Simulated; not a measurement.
# Li2O (Fm-3m): from the cell to its phonons

Wanted: vibrations and spectra of Li2O (Fm-3m); the cell is already relaxed. After the zone centre comes a 4×4×4 q mesh on a 8×8×8 k mesh.

Calculated with an electronic-structure code; DFT PBE, scalar-relativistic, plane waves, PAW.

**Measured values to reproduce.**

“Metastable Cation-Disordered Niobium Tungsten Oxides as Li-ion Battery Anode Materials” (2023, arxiv:2306.08735) reports for Li2O, antifluorite, by Raman spectroscopy (reference compound, spectrum in the supplementary information): Raman mode (T2g) about 520 cm⁻¹ [reference compound quoted in passing for comparison; spectrum shown only in the …].

## (1) The starting structure

Symmetry: Fm-3m, No. 225, cubic system. Conventional cell: a = 4.626 Å, b = 4.626 Å, c = 4.626 Å, α = 90.00°, β = 90.00°, γ = 90.00°. Nearest to Li lie 4 O at 2.00 Å. Nearest to O lie 8 Li at 2.00 Å. Farther neighbours and most contacts between anions are not listed.

Coordinates:

```cif
data_structure
_symmetry_space_group_name_H-M 'Fm-3m'
_symmetry_Int_Tables_number 225
_cell_length_a 4.6261
_cell_length_b 4.6261
_cell_length_c 4.6261
_cell_angle_alpha 90.000
_cell_angle_beta 90.000
_cell_angle_gamma 90.000
_cell_volume 99.00
loop_
_atom_site_label
_atom_site_type_symbol
_atom_site_symmetry_multiplicity
_atom_site_Wyckoff_symbol
_atom_site_fract_x
_atom_site_fract_y
_atom_site_fract_z
_atom_site_occupancy
Li1 Li 8 c 0.25000 0.75000 0.75000 1
O1 O 4 a 0.00000 0.00000 0.00000 1
```

## (2) Modes at Γ

The cell comes from relaxations at this level that are not shown. The zone centre comes first: it holds the modes that light can see, as far as symmetry allows. The response to a homogeneous field gives the Born charges and the dielectric tensor.

input.yaml reads:

```yaml
crystal:
  lattice:
    - [0.0, 2.3130253884, 2.3130253884]
    - [2.3130253884, 0.0, 2.3130253884]
    - [2.3130253884, 2.3130253884, 0.0]
  atoms:
    - { symbol: Li, position: [0.25, 0.25, 0.25] }
    - { symbol: Li, position: [0.75, 0.75, 0.75] }
    - { symbol: O, position: [0.0, 0.0, 0.0] }
kpoints:
  mp_grid: { grid: [8, 8, 8] }
hamiltonian:
  xc: pbe
scf:
  occupations: { method: fixed }
output:
  eigenvalues: true
phonons:
  method: dfpt
  dielectric: true
  rigid_motions: translations
```

Launch:

```bash
dft run input.yaml --threads 4 --pin off --max-ram 7168MiB --backend cpu --events-out ev --progress --plain --runs-dir out
```

Numbers of over 12 decimals in the logs are rounded to 6 here.

Output:

```text
Engine: dft, aarch64-unknown-linux-gnu
Pseudopotentials: kind: paw
Pseudopotential: Li, paw, valence charge 3, recommended cutoff 420 eV (normal), Li.paw
Pseudopotential: O, paw, valence charge 6, recommended cutoff 420 eV (normal), O.paw
Functional definition: PBE
  parameter kappa = 0.804
  parameter beta = 0.066725
  exchange = pbe_x(kappa = kappa, mu = beta*pi^2/3)
  correlation = pbe_c(beta = beta)
Crystal: 3 atoms, lattice volume = 24.750 Å³
Basis set: ecut = 420 eV, 531 PW (Γ), exchange–correlation on 48×48×48 points (8 copies of the dense FFT grid, shifted against one another)
Bands: 10, of which v1, the nominal top of the filled ones, is band 6 counted from 1 (5 counted from 0)
Symmetry: 48 space group operations
k-points: 95 of 512 (irreducible under 4 space group operations, time reversal used)
Non-local potential: Li, projectors of the file, l = 0: 3, l = 1: 2, l = 2: 1
Non-local potential: O, projectors of the file, l = 0: 2, l = 1: 2, l = 2: 1
PAW form: soft (Blöchl's): semilocal exchange-correlation on the pseudo side does not see the compensation charge
PAW one-centre angular grid: Li, 110 points (default); XC on 64 Gauss nodes
PAW one-centre angular grid: O, 110 points (default); XC on 64 Gauss nodes
Initial density: superposition of atomic densities (neutral atoms: chi_scale 0, normalization atom), corrected by the library's trained network
Initial wavefunctions: pseudopotential atomic-orbital guess
Functional: x = pbe(κ = 0.804, μ = 0.219515), c = pbe(β = 0.066725)
SCF iter   1: F=—  HF=-979.862842 eV  |F-HF|=—  |Δ(HF+E_count)|=         —  Δρ=4.85e-4  dr2=9.04e-6  ethr=1.77e-3  ⟨swp⟩=4.0  Hψ=4935  notcnv=0  defer=132
preconditioner: auto → none  [insulator: Δε(μ)=4.980 eV  Ē_g=15.880 eV  n_scr=8 (ndim 8)  ℏωp=21.1 eV  f_vac=0.000  ε∞_Penn≈2.8]
SCF iter   2: F=—  HF=-979.862731 eV  |F-HF|=—  |Δ(HF+E_count)|=   1.10e-4  Δρ=5.24e-4  dr2=5.19e-5  ethr=7.53e-8  ⟨swp⟩=2.1  Hψ=2455  notcnv=0  defer=180
SCF iter   3: F=—  HF=-979.862738 eV  |F-HF|=—  |Δ(HF+E_count)|=   6.91e-6  Δρ=2.27e-4  dr2=4.32e-6  ethr=7.53e-8  ⟨swp⟩=2.0  Hψ=1335  notcnv=0  defer=90
SCF iter   4: F=—  HF=-979.862745 eV  |F-HF|=—  |Δ(HF+E_count)|=   6.77e-6  Δρ=1.44e-4  dr2=2.64e-6  ethr=3.60e-8  ⟨swp⟩=1.9  Hψ=1059  notcnv=0
SCF iter   5: F=—  HF=-979.862748 eV  |F-HF|=—  |Δ(HF+E_count)|=   2.81e-6  Δρ=5.95e-5  dr2=6.18e-7  ethr=2.20e-8  ⟨swp⟩=2.0  Hψ=1079  notcnv=0
SCF iter   6: F=—  HF=-979.862748 eV  |F-HF|=—  |Δ(HF+E_count)|=   1.26e-8  Δρ=1.35e-5  dr2=3.58e-8  ethr=5.15e-9  ⟨swp⟩=1.8  Hψ=1129  notcnv=0
SCF iter   7: F=—  HF=-979.862748 eV  |F-HF|=—  |Δ(HF+E_count)|=   7.02e-9  Δρ=2.59e-6  dr2=1.36e-9  ethr=2.98e-10  ⟨swp⟩=1.7  Hψ=1108  notcnv=0
SCF iter   8: F=-979.862748 eV  HF=-979.862748 eV  |F-HF|=2.76e-11  |Δ(HF+E_count)|=  2.91e-10  Δρ=4.17e-7  dr2=3.55e-11  ethr=1.00e-12  ⟨swp⟩=4.8  Hψ=5005  notcnv=0
SCF 1 converged in 8 iterations: F = -979.862748 eV  dr2 = 3.55e-11
  greatest PAW one-centre occupation: 1.000 electrons in one spin orbital (limit 2), on the Li atom at site 1 (counted from 0), in its partial waves of l = 0
DFPT response loops at Γ: preconditioner auto → none (the input reference at scf.mixing.eps_inf says where Resta's filter doesn't serve); β = 0.50; Broyden in place of MSR1
SCF converged after 8 iterations
Free energy (F): -979.862748 eV
Harris-Foulkes:  -979.862748 eV  (|F-HF|=2.76e-11)
Internal energy: -979.862748 eV  (E = F + TS)
E sigma→0 (E₀):  -979.862748 eV
Fermi energy:    2.901387 eV
--- Per-component energies (eV) ---
  E_band       = -174.064592
  E_kinetic    = 222.559830
  E_local      = -569.085209  (includes V_loc(G=0)·N_el)
  E_nonlocal   = -18.100094
  E_hartree    = 188.225668
  E_xc         = -97.535469
  E_vxc        = -124.819930  (∫ρ·V_xc dr)
  E_paw        = -200.209358  (= ΣΔE_a)
  E_vpaw       = -61.073017  (= ΣTr[D̂ρ^β])
  E_aug_tail   = 0.002613  (compensation charges beyond the density's cutoff)
  E_ewald      = -505.720728
  E_smearing   = -0.000000  (= −TS)
  E_closure    = -0.000000  (closes the sum)
  Σ components = -979.862748   (vs F -979.862748, Δ=0.00e0)
--- Band table (eV; the first three rows and the last of 95) ---
  k-point 0: bands = ["-40.0631", "-39.7379", "-12.5338", "2.9014", "2.9014", "2.9014", "8.1368", "14.8211", "14.8211", "14.8211"]
  k-point 1: bands = ["-40.0488", "-39.7485", "-12.5040", "2.3930", "2.8308", "2.8308", "8.5557", "14.8350", "15.0350", "15.0350"]
  k-point 2: bands = ["-40.0089", "-39.7794", "-12.4284", "1.3566", "2.6682", "2.6682", "9.5563", "14.6002", "15.2939", "15.2939"]
  k-point 94: bands = ["-39.8830", "-39.8830", "-12.2533", "1.0939", "1.4195", "1.4195", "10.0683", "13.2999", "16.9604", "16.9604"]
--- Phonons (Γ-DFPT): 2 representative perturbations + reference, on 95 of 512 k-points (Σ response iterations 7) ---
  k mesh reduced under 4 symmetry operations, with k and −k counted as one. Each operation leaves every solved perturbation unchanged. A smaller set is not considered because the run solves the response to a homogeneous field
  ASR residual: 5.138e-4 → 0.000e0 eV/Å²; symmetrization residual: 8.923e-7 eV/Å²
  ASR residual per site (eV/Å²): 7.56e-5 7.56e-5 5.14e-4
  Γ frequencies (cm⁻¹): 0.00 0.00 0.00 422.20 422.20 422.20 519.42 519.42 519.42
  ε∞ (high-frequency dielectric tensor):
        2.915976    -0.000000    -0.000000
       -0.000000     2.915976     0.000000
       -0.000000     0.000000     2.915976
  ε⁰ (static dielectric tensor: ions relaxed, cell fixed):
        7.835157     0.000000     0.000000
        0.000000     7.835157     0.000000
        0.000000     0.000000     7.835157
  ε⁰ − ε∞ (ionic part):
        4.919181     0.000000     0.000000
        0.000000     4.919181     0.000000
        0.000000     0.000000     4.919181
  softest optical mode at Γ: 422.20 cm⁻¹; the repairs (sum rule, projections) moved no ω² at Γ by more than (3.01 cm⁻¹)²
  Born effective charges Z* (e; rows j = field, columns β = displacement):
    site 0:
         0.90525    0.00000    0.00000
        -0.00000    0.90525   -0.00000
         0.00000    0.00000    0.90525
    site 1:
         0.90525    0.00000    0.00000
        -0.00000    0.90525    0.00000
        -0.00000    0.00000    0.90525
    site 2:
        -1.81050   -0.00000   -0.00000
         0.00000   -1.81050   -0.00000
         0.00000   -0.00000   -1.81050
  Z* charge neutrality: 3.452e-6 e pre-enforcement
  k-mesh period / interband length: 26.2 Å / 1.11 Å = 23.53 at k = (0.0000, 0.0000, 0.0000), direct gap 5.235 eV — 14 or more, which is no proof of convergence
  optical modes at Γ without the LO–TO term, one row a degenerate level:
      ω (cm⁻¹)  modes    IR ((D/Å)²/amu)
        422.20      3            30.5256
        519.42      3             0.0000
  optical modes at Γ + LO–TO along q̂ = [1.0000, 0.0000, 0.0000]:
      ω (cm⁻¹)  modes    IR ((D/Å)²/amu)
        422.20      2            20.3504
        519.42      3             0.0000
        692.07      1            10.1752
  optical modes at Γ + LO–TO along q̂ = [0.0000, 1.0000, 0.0000]:
      ω (cm⁻¹)  modes    IR ((D/Å)²/amu)
        422.20      2            20.3504
        519.42      3             0.0000
        692.07      1            10.1752
  optical modes at Γ + LO–TO along q̂ = [0.0000, 0.0000, 1.0000]:
      ω (cm⁻¹)  modes    IR ((D/Å)²/amu)
        422.20      2            20.3504
        519.42      3             0.0000
        692.07      1            10.1752
```

Run time: 2.4 s. Hardware: 4 threads of Arm Neoverse V2, shared host; peak memory 0.36 GiB; 8.5 s of CPU time.

The column dr2 measures how far the density is from self-consistency, as an energy; F and HF (Harris–Foulkes) agree once it is small.

This step gave:

```yaml
gap_on_the_k_mesh: 4.984 eV
volume_per_atom: 8.250 Å³
sum_rule_residual_before_enforcement: 5.14e-4 eV/Å²
miss_of_the_charge_sum_rule: 3.45e-6 e
point_group: m-3m
highest_optical_mode_at_the_zone_centre_no_lo_to_term: 519.4 cm⁻¹
lowest_optical_zone_centre_mode: 422.2 cm⁻¹
mean_high_frequency_dielectric_constant: 2.916
largest_born_charge_third_of_the_trace: -1.810 e
mean_static_dielectric_constant: 7.835
top_of_the_zone_centre_spectrum_with_the_field: 692.1 cm⁻¹
```

Without the LO-TO term. Patterns of degenerate modes are one choice out of their space. Modes at Γ, with each element's share of the kinetic energy:

```csv
mode,frequency (cm⁻¹),symmetry,Li %,O %
1,0.0,acoustic,46,54
2,0.0,acoustic,46,54
3,0.0,acoustic,46,54
4,422.2,T1u,54,46
5,422.2,T1u,54,46
6,422.2,T1u,54,46
7,519.4,T2g,100,0
8,519.4,T2g,100,0
9,519.4,T2g,100,0
```

Displacements in mode 6 (422.2 cm⁻¹), the largest set to 1:
```
Li1  0.00  0.21 -1.00
Li2  0.00  0.21 -1.00
O3   0.00 -0.18  0.87
```

Displacements in mode 9 (519.4 cm⁻¹), the largest set to 1:
```
Li1  0.00  1.00 -0.88
Li2  0.00 -1.00  0.88
O3   0.00  0.00  0.00
```

Optical modes at the zone centre, without and with the macroscopic field of the longitudinal modes; each column is sorted by frequency, so a row need not hold one and the same mode. Modes with and without the field, by row:

```csv
rank among optical modes,no field (cm⁻¹),"q along (1, 0, 0) (cm⁻¹)"
1,422.2,422.2
2,422.2,422.2
3,422.2,519.4
4,519.4,519.4
5,519.4,519.4
6,519.4,692.1
```

Born charge (rows field, columns displacement) (e), principal values of the symmetric part by kind of site:

```csv
atom,atoms with these values,low,middle,high,mean
Li1,2,0.91,0.91,0.91,0.91
O3,1,-1.81,-1.81,-1.81,-1.81
```

In full for Li1:

```
0.91 0.00 0.00
0.00 0.91 0.00
0.00 0.00 0.91
```

High-frequency dielectric tensor:

```
2.92 0.00 0.00
0.00 2.92 0.00
0.00 0.00 2.92
```

Static dielectric tensor (ions relaxed, fixed cell):

```
7.84 0.00 0.00
0.00 7.84 0.00
0.00 0.00 7.84
```

Transverse modes. Infrared lines, with heights relative to the strongest:

```csv
position (cm⁻¹),label,relative intensity
422,T1u,100
519,T2g,0.0
```

Before it was imposed, the acoustic sum rule was missed by 5.1e-4 eV/Å² and the charge sum rule by 3.5e-6 e. Small misses are needed for a sound result but don't prove that mesh and cutoff are converged. The lowest optical mode is real, 422 cm⁻¹.

(Part 1 of 2 ends here.)

[Logs are printed without paths, hosts, clocks, repeated set-up lines and the standing remarks that a program may print on its own settings, such as how far it seeks lower states.]

[Hosts, paths, dates, database ids (printed as entryN), source tags and the programs' standing remarks are cut or masked in the printed files.]
